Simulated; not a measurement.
# Calculated records

```cif
data_ba
_symmetry_space_group_name_H-M 'P6/mmm'
_symmetry_Int_Tables_number 191
_cell_length_a 3.9838
_cell_length_b 3.9838
_cell_length_c 3.6845
_cell_angle_alpha 90.000
_cell_angle_beta 90.000
_cell_angle_gamma 120.000
_cell_volume 50.64
loop_
_atom_site_label
_atom_site_type_symbol
_atom_site_symmetry_multiplicity
_atom_site_Wyckoff_symbol
_atom_site_fract_x
_atom_site_fract_y
_atom_site_fract_z
_atom_site_occupancy
Ba1 Ba 1 a 0.00000 0.00000 0.00000 1
_calc_subject 'Ba (P6/mmm, 1 atom in the cell): from the cell to its phonons'
_calc_method 'DFT PBEsol+D3(BJ), scalar-relativistic, plane waves, PAW'
_calc_program 'unnamed code'
_calc_settings 'cutoff 420 eV, 12×12×12 k-mesh, 3×3×4 q-mesh, Methfessel-Paxton occupations, smearing width 0.15 eV'
_calc_cost '1 run, 5.2 min in all on 4 threads of Arm Neoverse N1, shared host (the runs of this entry)'
_calc_notes 'This is not the structure that Ba takes at ambient pressure and room temperature (bcc); it is a model or a phase of other conditions. The program’s warnings: eigensolver not converged and vibrations at or below zero. With no gap, or one that is small against the smearing, the frequencies hang on the k mesh and the smearing, most of all near Kohn anomalies. Spin-orbit coupling is left out, which can matter for the heavy elements here. A phonon run warned that its eigensolver left some bands unconverged in a pass. In the phonons the program treats the change of the C6 weights of the dispersion term with coordination only in part. These are harmonic frequencies at zero temperature: anharmonic shifts, linewidths and thermal expansion are left out.'
_calc_space_group_within_0p01_a 'P6/mmm'
_calc_volume_per_atom '50.6 Å³'
_calc_electronic_character 'no gap on this mesh'
_calc_lowest_mode_on_the_q_mesh_acoustic_modes_at_gamma_apart '-36.1 cm⁻¹'
_calc_highest_frequency_on_the_path_or_at_a_solved_wavevector '83.7 cm⁻¹'
_calc_imaginary_modes_on_the_3x3x4_q_mesh 'yes'
```

[Logs are printed without paths, hosts, clocks, repeated set-up lines and the standing remarks that a program may print on its own settings, such as how far it seeks lower states.]

[Hosts, paths, dates, database ids (printed as entryN), source tags and the programs' standing remarks are cut or masked in the printed files.]
